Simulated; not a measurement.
## Br_F (+1) in a 54-atom cell of LiF (Fm-3m)

Aim: the structure, spin and electronic states of Br_F in LiF (Fm-3m) with charge +1. The model is a cell of 54 host atoms with 1 F taken out and 1 Br put in.

Program: an electronic-structure code. Level of theory: plane-wave PAW DFT, PBEsol; relaxation and single points of a defect supercell at fixed charge in a uniform background. Results are calculated unless marked as measured.

### 1. Starting point

The cell holds 54 atoms: 27 Li, 26 F and 1 Br. Cell: a = 8.499 Å, b = 8.499 Å, c = 8.499 Å, α = 60.0°, β = 60.0°, γ = 60.0°. It derives from LiF (space group Fm-3m). Nearest the centre at fractional (0.500, 0.500, 0.500): Br28 at 0.00 Å, Li29 at 2.00 Å, Li35 at 2.00 Å, Li51 at 2.00 Å, Li47 at 2.00 Å, Li45 at 2.00 Å, Li33 at 2.00 Å, F12 at 2.83 Å. The cell carries charge +1.

Structure file:

```xyz
54
Lattice="0.0000 6.0099 6.0099 6.0099 0.0000 6.0099 6.0099 6.0099 0.0000" Properties=species:S:1:pos:R:3 pbc="T T T"
Li    0.0000    0.0000    0.0000
F     2.0033    2.0033    2.0033
Li    2.0033    2.0033    0.0000
F     4.0066    4.0066    2.0033
Li    4.0066    4.0066    0.0000
F     6.0099    6.0099    2.0033
Li    2.0033    0.0000    2.0033
F     4.0066    2.0033    4.0066
Li    4.0066    2.0033    2.0033
F     6.0099    4.0066    4.0066
Li    6.0099    4.0066    2.0033
F     8.0132    6.0099    4.0066
Li    4.0066    0.0000    4.0066
F     6.0099    2.0033    6.0099
Li    6.0099    2.0033    4.0066
F     8.0132    4.0066    6.0099
Li    8.0132    4.0066    4.0066
F    10.0165    6.0099    6.0099
Li    0.0000    2.0033    2.0033
F     2.0033    4.0066    4.0066
Li    2.0033    4.0066    2.0033
F     4.0066    6.0099    4.0066
Li    4.0066    6.0099    2.0033
F     6.0099    8.0132    4.0066
Li    2.0033    2.0033    4.0066
F     4.0066    4.0066    6.0099
Li    4.0066    4.0066    4.0066
Br    6.0099    6.0099    6.0099
Li    6.0099    6.0099    4.0066
F     8.0132    8.0132    6.0099
Li    4.0066    2.0033    6.0099
F     6.0099    4.0066    8.0132
Li    6.0099    4.0066    6.0099
F     8.0132    6.0099    8.0132
Li    8.0132    6.0099    6.0099
F    10.0165    8.0132    8.0132
Li    0.0000    4.0066    4.0066
F     2.0033    6.0099    6.0099
Li    2.0033    6.0099    4.0066
F     4.0066    8.0132    6.0099
Li    4.0066    8.0132    4.0066
F     6.0099   10.0165    6.0099
Li    2.0033    4.0066    6.0099
F     4.0066    6.0099    8.0132
Li    4.0066    6.0099    6.0099
F     6.0099    8.0132    8.0132
Li    6.0099    8.0132    6.0099
F     8.0132   10.0165    8.0132
Li    4.0066    4.0066    8.0132
F     6.0099    6.0099   10.0165
Li    6.0099    6.0099    8.0132
F     8.0132    8.0132   10.0165
Li    8.0132    8.0132    8.0132
F    10.0165   10.0165   10.0165
```

Known beforehand: the electronic dielectric constant, 2.09, and the static one, 9.46, from a response run on this crystal (DFPT, PBEsol) at that run's own cell.

The cell's shortest repeat is 8.5 Å.

The run is spin-polarised, with the moment locked to 1 μB.

### 2. Geometry, PBEsol

Random displacements of about 0.05 Å break the site symmetry at the start, so that the relaxation can reach a distorted minimum if there is one. Forces are taken at one point at (¼, ¼, ¼). The cell holds 1 electron fewer than the neutral one, with a uniform background that keeps it neutral on the whole. The electron count is odd, so at least one spin is unpaired; this run locks the moment at 1 μB.

A first try with fixed occupations did not converge (80 cycles in all, 46 s). This run has a Fermi–Dirac width of 0.01 eV.

Input file qp1_M1.relax_smeared/input.yaml:

```yaml
crystal:
  lattice:
    - [0.0, 2.00329385, 2.00329385]
    - [2.00329385, 0.0, 2.00329385]
    - [2.00329385, 2.00329385, 0.0]
  atoms:
    - { symbol: Li, position: [0.0, 0.0, 0.0] }
    - { symbol: F, position: [0.5, 0.5, 0.5] }
  supercell: [3, 3, 3]
  defects: [{ substitution: { at: 27, symbol: Br } }]
total_charge: 1
basis:
  ecutwfc: 420
  xc_grid: 2
hamiltonian:
  xc: pbesol
  pseudopotentials: { kind: paw, paw: { folder: soft_1 }, xc_functional: pbe }
kpoints:
  mp_grid: { grid: [1, 1, 1], shift: [0.25, 0.25, 0.25] }
magnetization:
  spin_polarized: true
  initial_magnetization: 1
  spin_locking: { lock_magnetization: hard }
scf:
  occupations: { method: fermi_dirac, width: 0.01 }
  max_iter: 80
output:
  forces: true
  charged_corrections: { epsilon: 2.09, static_epsilon: 9.46 }
relax:
  f_tol: 0.02
  max_steps: 80
  random_displacement: { amplitude: 0.05, seed: 5048 }
checkpoint:
  write: "../qp1_M1.relax_smeared.run"
  compress: false
  write_wavefunctions: true
  write_every: 100000
```

On the command line:

```console
$ dft run input.yaml --threads 4 --pin off --max-ram 7536MiB --backend cpu --events-out ev --progress --plain --runs-dir out
```

Numbers of over 12 decimals in the logs are rounded to 6 here.

Output:

```text
[... repeated set-up lines and file paths are left out, and long positions are rounded to six places ...]
Engine: dft, aarch64-unknown-linux-gnu
Pseudopotentials: kind: paw
Pseudopotential: Li, paw, valence charge 3, recommended cutoff 420 eV (normal), soft_1/Li.paw
Pseudopotential: F, paw, valence charge 7, recommended cutoff 420 eV (normal), soft_1/F.paw
Pseudopotential: Br, paw, valence charge 7, recommended cutoff 420 eV (normal), soft_1/Br.paw
Functional definition: PBEsol
  exchange = pbesol_x
  correlation = pbesol_c
Crystal: 54 atoms, lattice volume = 434.138 Å³
Basis set: ecut = 420 eV, 8441 PW (Γ), exchange–correlation on 120×120×120 points (8 copies of the dense FFT grid, shifted against one another)
Bands: 189, of which v1, the nominal top of the filled ones, is band 135 counted from 1 (134 counted from 0)
Symmetry: 1 space group operations
k-points: 1
Non-local potential: Li, projectors of the file, l = 0: 3, l = 1: 2, l = 2: 1
Non-local potential: F, projectors of the file, l = 0: 2, l = 1: 2, l = 2: 1
Non-local potential: Br, projectors of the file, l = 0: 2, l = 1: 2, l = 2: 2
PAW form: soft (Blöchl's): semilocal exchange-correlation on the pseudo side does not see the compensation charge
PAW frozen core: F, regenerated for the run's functional, and the local potential with it (the file was generated under x = pbe(κ = 0.804, μ = 0.219515), c = pbe(β = 0.066725))
PAW frozen core: Br, regenerated for the run's functional, and the local potential with it (the file was generated under x = pbe(κ = 0.804, μ = 0.219515), c = pbe(β = 0.066725))
PAW one-centre angular grid: Li, 110 points (default); XC on 64 Gauss nodes
PAW one-centre angular grid: F, 110 points (default); XC on 64 Gauss nodes
PAW one-centre angular grid: Br, 110 points (default); XC on 64 Gauss nodes
Initial density: superposition of atomic densities (chi_scale 0.1, normalization cell, long waves kept (reshape's long-wave potential 0.19 eV rms))
Starting moments: Σ|m| = 1 μB on 54 of 54 sites
Initial wavefunctions: pseudopotential atomic-orbital guess
Functional: x = pbesol(κ = 0.804, μ = 0.123457), c = pbesol(β = 0.046)
SCF iter   1: F=—  HF=-29108.910697 eV  |F-HF|=—  |Δ(HF+E_count)|=         —  Δρ=3.82e-2 (↑3.06e-2 ↓3.82e-2)  dr2=1.57e1  dr2_m=2.16e-1  M=1.000 μB ∫|m|=1.023 μB  β_m=0.30  ethr=3.10e-3  ⟨swp⟩=6.0  Hψ=1540  notcnv=0  defer=52
preconditioner: auto → Resta (q_TF=auto, 2.519 Å⁻¹)  ε∞=2.9  [insulator: Δε(μ)=0.045 eV  Ē_g=18.987 eV  σ=0.010 eV  W_gap=0.81  n_scr=112 (ndim 8)  ℏωp=26.1 eV  f_vac=0.000  D(μ)=17.41/eV (n_scr^D=136)  ε∞_Penn≈2.9]
spin=Collinear: Resta preconditioning applied to the charge; magnetization (m = ρ↑ − ρ↓) channel mixes plain (no charge-response kernel on spin).
SCF iter   2: F=—  HF=-29108.137074 eV  |F-HF|=—  |Δ(HF+E_count)|=   7.74e-1  Δρ=2.73e-2 (↑2.13e-2 ↓2.73e-2)  dr2=7.74e0  dr2_m=1.79e-1  M=1.000 μB ∫|m|=1.029 μB  β_m=0.52  ethr=3.10e-3  ⟨swp⟩=2.0  Hψ=444  notcnv=0  defer=100
SCF iter   3: F=—  HF=-29109.418654 eV  |F-HF|=—  |Δ(HF+E_count)|=    1.28e0  Δρ=2.28e-2 (↑1.25e-2 ↓2.28e-2)  dr2=3.20e0  dr2_m=2.76e-1  M=1.000 μB ∫|m|=1.115 μB  β_m=0.52  ethr=2.88e-3  ⟨swp⟩=2.0  Hψ=575  notcnv=0  defer=92
SCF iter   4: F=—  HF=-29109.165143 eV  |F-HF|=—  |Δ(HF+E_count)|=   2.54e-1  Δρ=1.58e-2 (↑6.17e-3 ↓1.58e-2)  dr2=1.29e0  dr2_m=2.17e-1  M=1.000 μB ∫|m|=1.104 μB  β_m=0.56  ethr=1.19e-3  ⟨swp⟩=2.5  Hψ=652  notcnv=0  defer=92
SCF iter   5: F=—  HF=-29109.256129 eV  |F-HF|=—  |Δ(HF+E_count)|=   9.10e-2  Δρ=1.47e-2 (↑4.39e-3 ↓1.47e-2)  dr2=1.12e0  dr2_m=1.70e-1  M=1.000 μB ∫|m|=1.111 μB  β_m=0.49  ethr=4.81e-4  ⟨swp⟩=2.0  Hψ=516  notcnv=0  defer=92
SCF iter   6: F=—  HF=-29109.102917 eV  |F-HF|=—  |Δ(HF+E_count)|=   1.53e-1  Δρ=7.99e-3 (↑1.41e-3 ↓7.99e-3)  dr2=2.86e-1  dr2_m=6.53e-2  M=1.000 μB ∫|m|=1.083 μB  β_m=0.62  ethr=4.16e-4  ⟨swp⟩=2.0  Hψ=377  notcnv=0  defer=92
SCF iter   7: F=—  HF=-29109.106495 eV  |F-HF|=—  |Δ(HF+E_count)|=   3.58e-3  Δρ=8.57e-3 (↑1.20e-3 ↓8.57e-3)  dr2=3.42e-1  dr2_m=6.42e-2  M=1.000 μB ∫|m|=1.082 μB  β_m=0.46  ethr=1.06e-4  ⟨swp⟩=2.0  Hψ=459  notcnv=0  defer=92
SCF iter   8: F=—  HF=-29109.081690 eV  |F-HF|=—  |Δ(HF+E_count)|=   2.48e-2  Δρ=3.01e-3 (↑6.39e-4 ↓3.01e-3)  dr2=4.87e-2  dr2_m=8.87e-3  M=1.000 μB ∫|m|=1.061 μB  β_m=0.41  ethr=1.06e-4  ⟨swp⟩=2.0  Hψ=380  notcnv=0  defer=92
SCF iter   9: F=—  HF=-29109.079069 eV  |F-HF|=—  |Δ(HF+E_count)|=   2.62e-3  Δρ=2.43e-3 (↑3.79e-4 ↓2.43e-3)  dr2=3.03e-2  dr2_m=5.81e-3  M=1.000 μB ∫|m|=1.057 μB  β_m=0.40  ethr=1.81e-5  ⟨swp⟩=2.0  Hψ=377  notcnv=0  defer=92
SCF iter  10: F=—  HF=-29109.078084 eV  |F-HF|=—  |Δ(HF+E_count)|=   9.85e-4  Δρ=1.19e-3 (↑2.91e-4 ↓1.19e-3)  dr2=7.31e-3  dr2_m=1.37e-3  M=1.000 μB ∫|m|=1.058 μB  β_m=0.37  ethr=1.13e-5  ⟨swp⟩=2.0  Hψ=301  notcnv=0  defer=92
SCF iter  11: F=—  HF=-29109.078246 eV  |F-HF|=—  |Δ(HF+E_count)|=   1.61e-4  Δρ=4.47e-4 (↑1.45e-4 ↓4.47e-4)  dr2=1.06e-3  dr2_m=1.87e-4  M=1.000 μB ∫|m|=1.056 μB  β_m=0.36  ethr=2.72e-6  ⟨swp⟩=1.5  Hψ=333  notcnv=0  defer=92
SCF iter  12: F=—  HF=-29109.078215 eV  |F-HF|=—  |Δ(HF+E_count)|=   3.11e-5  Δρ=2.93e-4 (↑8.68e-5 ↓2.93e-4)  dr2=4.03e-4  dr2_m=7.89e-5  M=1.000 μB ∫|m|=1.056 μB  β_m=0.34  ethr=3.94e-7  ⟨swp⟩=2.0  Hψ=391  notcnv=0  defer=92
SCF iter  13: F=—  HF=-29109.078204 eV  |F-HF|=—  |Δ(HF+E_count)|=   1.05e-5  Δρ=9.94e-5 (↑5.51e-5 ↓9.94e-5)  dr2=5.86e-5  dr2_m=1.06e-5  M=1.000 μB ∫|m|=1.056 μB  β_m=0.43  ethr=1.50e-7  ⟨swp⟩=1.0  Hψ=286  notcnv=0  defer=92
SCF iter  14: F=—  HF=-29109.078212 eV  |F-HF|=—  |Δ(HF+E_count)|=   7.49e-6  Δρ=8.70e-5 (↑2.88e-5 ↓8.70e-5)  dr2=3.65e-5  dr2_m=6.58e-6  M=1.000 μB ∫|m|=1.056 μB  β_m=0.38  ethr=2.18e-8  ⟨swp⟩=2.5  Hψ=470  notcnv=0  defer=92
SCF iter  15: F=—  HF=-29109.078212 eV  |F-HF|=—  |Δ(HF+E_count)|=   1.08e-8  Δρ=4.03e-5 (↑1.50e-5 ↓4.03e-5)  dr2=9.13e-6  dr2_m=1.50e-6  M=1.000 μB ∫|m|=1.056 μB  β_m=0.38  ethr=3.72e-9  ⟨swp⟩=2.0  Hψ=897  notcnv=0
SCF iter  16: F=—  HF=-29109.078212 eV  |F-HF|=—  |Δ(HF+E_count)|=   3.30e-7  Δρ=3.36e-5 (↑1.04e-5 ↓3.36e-5)  dr2=5.48e-6  dr2_m=9.48e-7  M=1.000 μB ∫|m|=1.056 μB  β_m=0.38  ethr=3.39e-9  ⟨swp⟩=2.5  Hψ=735  notcnv=0
SCF iter  17: F=—  HF=-29109.078212 eV  |F-HF|=—  |Δ(HF+E_count)|=   4.84e-8  Δρ=1.21e-5 (↑6.90e-6 ↓1.21e-5)  dr2=9.97e-7  dr2_m=1.16e-7  M=1.000 μB ∫|m|=1.056 μB  β_m=0.47  ethr=2.04e-9  ⟨swp⟩=2.0  Hψ=656  notcnv=0
SCF iter  18: F=—  HF=-29109.078212 eV  |F-HF|=—  |Δ(HF+E_count)|=   1.71e-7  Δρ=9.39e-6 (↑3.83e-6 ↓9.39e-6)  dr2=6.45e-7  dr2_m=6.94e-8  M=1.000 μB ∫|m|=1.056 μB  β_m=0.45  ethr=3.70e-10  ⟨swp⟩=2.0  Hψ=655  notcnv=0
[...]
relax step   5: F+E_penalty+E_count = -29112.97247369 eV  Δ(F+E_penalty+E_count) = +1.241e-2 eV  max|allowed force component| = 1.828e-1 eV/Å  Δτ_max = 0.1536 Å  (12 SCF iters, dr2 threshold 2.08e-6 eV, rejected (line search))
relax step   6: F+E_penalty+E_count = -29113.02836097 eV  Δ(F+E_penalty+E_count) = -4.347e-2 eV  max|allowed force component| = 4.494e-2 eV/Å  Δτ_max = 0.0749 Å  (10 SCF iters, accepted)
relax step   7: F+E_penalty+E_count = -29113.03020841 eV  Δ(F+E_penalty+E_count) = -1.847e-3 eV  max|allowed force component| = 2.579e-2 eV/Å  Δτ_max = 0.0162 Å  (8 SCF iters, accepted)
relax step   8: F+E_penalty+E_count = -29113.03101764 eV  Δ(F+E_penalty+E_count) = -8.092e-4 eV  max|allowed force component| = 7.828e-3 eV/Å  Δτ_max = 0.0058 Å  (8 SCF iters, accepted)
SCF iter   1: F=—  HF=-29113.030566 eV  |F-HF|=—  |Δ(HF+E_count)|=         —  Δρ=3.39e-4 (↑1.68e-4 ↓3.39e-4)  dr2=4.58e-4  dr2_m=7.79e-5  M=1.000 μB ∫|m|=1.087 μB  β_m=0.30  ethr=1.08e-6  ⟨swp⟩=4.0  Hψ=796  notcnv=0  defer=92
SCF iter   2: F=—  HF=-29113.030568 eV  |F-HF|=—  |Δ(HF+E_count)|=   2.59e-6  Δρ=1.83e-4 (↑1.22e-4 ↓1.83e-4)  dr2=1.30e-4  dr2_m=1.78e-5  M=1.000 μB ∫|m|=1.087 μB  β_m=0.42  ethr=1.70e-7  ⟨swp⟩=1.5  Hψ=437  notcnv=0  defer=92
SCF iter   3: F=—  HF=-29113.030598 eV  |F-HF|=—  |Δ(HF+E_count)|=   2.99e-5  Δρ=8.55e-5 (↑5.30e-5 ↓8.55e-5)  dr2=3.63e-5  dr2_m=4.23e-6  M=1.000 μB ∫|m|=1.087 μB  β_m=0.50  ethr=4.85e-8  ⟨swp⟩=1.5  Hψ=368  notcnv=0  defer=92
SCF iter   4: F=—  HF=-29113.031183 eV  |F-HF|=—  |Δ(HF+E_count)|=   5.85e-4  Δρ=2.17e-5 (↑9.68e-6 ↓2.17e-5)  dr2=2.37e-6  dr2_m=3.21e-7  M=1.000 μB ∫|m|=1.087 μB  β_m=0.58  ethr=1.35e-8  ⟨swp⟩=2.0  Hψ=502  notcnv=0  defer=92
SCF iter   5: F=—  HF=-29113.031183 eV  |F-HF|=—  |Δ(HF+E_count)|=   1.24e-7  Δρ=1.06e-5 (↑5.18e-6 ↓1.06e-5)  dr2=5.63e-7  dr2_m=6.18e-8  M=1.000 μB ∫|m|=1.087 μB  β_m=0.57  ethr=8.80e-10  ⟨swp⟩=2.0  Hψ=447  notcnv=0  defer=92
iter 6 did not close the SCF: its close was put off for a magnetic moment that had not settled (scf_convergence_deferred on its scf_iter line)
SCF iter   6: F=-29113.031183 eV  HF=-29113.031183 eV  |F-HF|=2.19e-8  |Δ(HF+E_count)|=   1.42e-8  Δρ=2.03e-6 (↑1.65e-6 ↓2.03e-6)  dr2=2.40e-8  dr2_m=2.93e-9  M=1.000 μB ∫|m|=1.087 μB  β_m=0.69  ethr=3.72e-11  ⟨swp⟩=2.0  Hψ=1143  notcnv=0
SCF iter   7: F=-29113.031183 eV  HF=-29113.031183 eV  |F-HF|=2.38e-9  |Δ(HF+E_count)|=   2.58e-8  Δρ=1.05e-6 (↑7.39e-7 ↓1.05e-6)  dr2=7.44e-9  dr2_m=5.38e-10  M=1.000 μB ∫|m|=1.087 μB  ethr=8.93e-12  ⟨swp⟩=1.0  Hψ=940  notcnv=0
SCF 9 converged in 7 iterations: F = -29113.031183 eV  dr2 = 7.44e-9
relax step   9: F+E_penalty+E_count = -29113.03118338 eV  Δ(F+E_penalty+E_count) = -1.657e-4 eV  max|allowed force component| = 5.830e-3 eV/Å  Δτ_max = 0.0044 Å  (7 SCF iters, accepted)
NSCF: frozen V_eff on 1 k-points
the band table was solved once a step of the walk had ended and its energy, with any forces and stress, was formed, with the checks that follow a solve (1668 applications of the Hamiltonian). They found nothing against the state; [...]
SCF converged after 7 iterations
Stability checked in part: among states of this total moment the steps that led to this state did not find it unstable. No probe was made; neither looks for a lower state of another moment (fixed_total_moment; see scf.lower_state_search)
Magnetization: 1.0000 μB (135.0000 up, 134.0000 down)
Absolute magnetization: 1.0786 μB (∫|ρ↑−ρ↓|, with the PAW one-centre terms)
Spin contamination: 0.0012 ħ² per cell (⟨S²⟩ above its minimum at these occupations)
Per-site moments (μB) at R_I (Å): [(7.952998485081906e-6, 0.799353), (0.000540457, 0.811451), (2.8441147014177735e-5, 0.810733), [... 51 left out ...]
Free energy (F): -29113.031183 eV
Harris-Foulkes:  -29113.031183 eV  (|F-HF|=2.38e-9)
Internal energy: -29113.031178 eV  (E = F + TS)
E sigma→0 (E₀):  -29113.031181 eV
Entropy (-TS):   -0.000005 eV (-0.000 meV/atom)
Fermi energy:    2.668263 (↑ 6.639530, ↓ 2.668263) eV
--- Per-component energies (eV) ---
  E_band       = -3016.537745
  E_kinetic    = 5759.241636
  E_local      = -17059.290989  (includes V_loc(G=0)·N_el)
  E_nonlocal   = 1806.203998
  E_hartree    = 5911.295664
  E_xc         = -2432.397619
  E_vxc        = -2999.712799  (∫ρ·V_xc dr)
  E_paw        = -8035.108889  (= ΣΔE_a)
  E_vpaw       = -2345.592110  (= ΣTr[D̂ρ^β])
  E_aug_tail   = 0.025827  (compensation charges beyond the density's cutoff)
  E_ewald      = -15064.196587
  E_core_change = 1.195780  (= ΣΔE_core)
  E_smearing   = -0.000005  (= −TS)
  E_closure    = -0.000000  (closes the sum)
  E_deformation_potential = 16.211720  (in the stress; not in F)
  Σ components = -29113.031183   (vs F -29113.031183, Δ=0.00e0)
--- Forces (eV/Å), atoms counted from 1 ---
  atom   1  Li    -0.00035945    -0.00024404     0.00060845
  atom   2  F     -0.00070450     0.00030304    -0.00023668
  [... 7 atoms left out ...]
  atom  10  F     -0.00057053    -0.00028265     0.00107486
  [... 13 atoms left out ...]
  atom  24  F     -0.00020485     0.00040465    -0.00076855
  [... 3 atoms left out ...]
  atom  28  Br     0.00094817     0.00407949    -0.00375510
  atom  29  Li     0.00312450    -0.00175515     0.00276398
  [... 2 atoms left out ...]
  atom  32  F      0.00030322    -0.00130920     0.00133260
  atom  33  Li     0.00001231     0.00081179     0.00159228
  [... 1 atom left out ...]
  atom  35  Li    -0.00181341    -0.00062857    -0.00112285
  [... 9 atoms left out ...]
  atom  45  Li     0.00017623    -0.00099284     0.00480343
  [... 1 atom left out ...]
  atom  47  Li     0.00051469    -0.00206841     0.00153423
  [... 3 atoms left out ...]
  atom  51  Li    -0.00583060    -0.00170213    -0.00335924
  [... 3 atoms left out ...]
  max |Σ_I F_I| component: 1.42e-5 eV/Å
--- Charged-cell corrections in eV (Makov–Payne, q = +1.000 e, ε = 9.460) ---
  F (periodic)     = -29113.031183  (uncorrected; the corrections below are reported, never added to it)
  E_corr1          = +0.290309  (monopole, q²α_M/2εL)
  F Makov-Payne    = -29112.740874  (F + E_corr1; no measured alignment; for a localised charge, not one spread in a band: unchecked)
  no potential alignment in this run, which stands beside a crystal: run the host's input off dft write-host-input, and read the two finished runs by dft place-levels (neither reads a slab, a wire or a sheet, whose cell leaves a vacuum)
--- Band table (eV) ---
  k-point 0 ↑: bands = ["-38.9420", "-38.9390", "-38.9339", "-38.9316", [... 181 left out ...] "18.7223", "18.7391", "18.8320", "18.8427"]
  k-point 0 ↓: bands = ["-38.9399", "-38.9369", "-38.9318", "-38.9296", [... 181 left out ...] "18.7303", "18.7516", "18.8427", "18.8721"]
--- Relaxed structure (9 steps of the walk, 8 accepted, 0 SCFs on fresh bases) ---
  F+E_penalty+E_count = -29113.03118338 eV   max|allowed force component| = 5.830e-3 eV/Å
  atoms:
    - { symbol: Li, position: [-0.000426, 0.000429, -0.000403] }
    - { symbol: F, position: [0.170231, 0.164164, 0.163114] }
    [... 7 atoms left out ...]
    - { symbol: F, position: [0.157930, 0.500272, 0.499613] }
    [... 13 atoms left out ...]
    - { symbol: F, position: [0.499596, 0.177351, 0.822557] }
    [... 3 atoms left out ...]
    - { symbol: Br, position: [0.499632, 0.500778, 0.499185] }
    - { symbol: Li, position: [0.298986, 0.315652, 0.682286] }
    [... 2 atoms left out ...]
    - { symbol: F, position: [0.499551, 0.823184, 0.177018] }
    - { symbol: Li, position: [0.297528, 0.683850, 0.316226] }
    [... 1 atom left out ...]
    - { symbol: Li, position: [0.309639, 0.691773, 0.689622] }
    [... 9 atoms left out ...]
    - { symbol: Li, position: [0.689429, 0.308582, 0.310056] }
    [... 1 atom left out ...]
    - { symbol: Li, position: [0.701149, 0.316815, 0.683240] }
    [... 3 atoms left out ...]
    - { symbol: Li, position: [0.700411, 0.685232, 0.317469] }
    [... 3 atoms left out ...]
```

Elapsed: 92 s, on 4 threads of Arm Neoverse V1, shared host; peak memory 1.2 GiB.

Step by step:

```csv
step,energy less that of the first step (eV),largest force component (eV/Å)
1,0.0000,4.8340
2,-2.3973,2.7387
3,-3.5822,1.2180
4,-3.9067,0.1823
5,-3.8943,0.1828
6,-3.9501,0.0449
7,-3.9520,0.0258
8,-3.9528,0.0078
9,-3.9530,0.0058
```

Relaxation step 5 was tried and not accepted.

The atoms that moved most (Å, from the sites as typed, ahead of the random displacement, the mean shift of all atoms taken out):

```csv
atom,dx,dy,dz,length
Li51,0.016,0.112,0.315,0.334
Li33,0.000,-0.313,-0.112,0.333
Li29,-0.013,-0.108,-0.313,0.331
Li47,0.000,0.311,0.108,0.330
Li45,-0.289,0.002,-0.012,0.289
Li35,0.289,0.000,0.009,0.289
F32,0.001,0.064,-0.064,0.090
F24,-0.001,-0.063,0.062,0.088
```

The largest force component ends at 0.0058 eV/Å, within the tolerance of 0.02 eV/Å. The energy fell by 3.95 eV, counted from the randomly displaced start.

Neighbours of Br28 at the end:

```csv
atom,distance (Å)
Li45,2.292
Li35,2.292
Li33,2.317
Li51,2.318
Li47,2.320
Li29,2.321
F32,2.739
F24,2.749
```

(Continued in part 2 of 2.)

[Logs are printed without paths, hosts, clocks, repeated set-up lines and the standing remarks that a program may print on its own settings, such as how far it seeks lower states.]

[Hosts, paths, dates, database ids (printed as entryN), source tags and the programs' standing remarks are cut or masked in the printed files.]

[A defect's name tells the site on which it was built; relaxed atoms can leave that site.]

[For some hosts the program warned that the k-mesh of the response run may be too coarse for force constants and the static dielectric constant; such warnings are not shown here.]
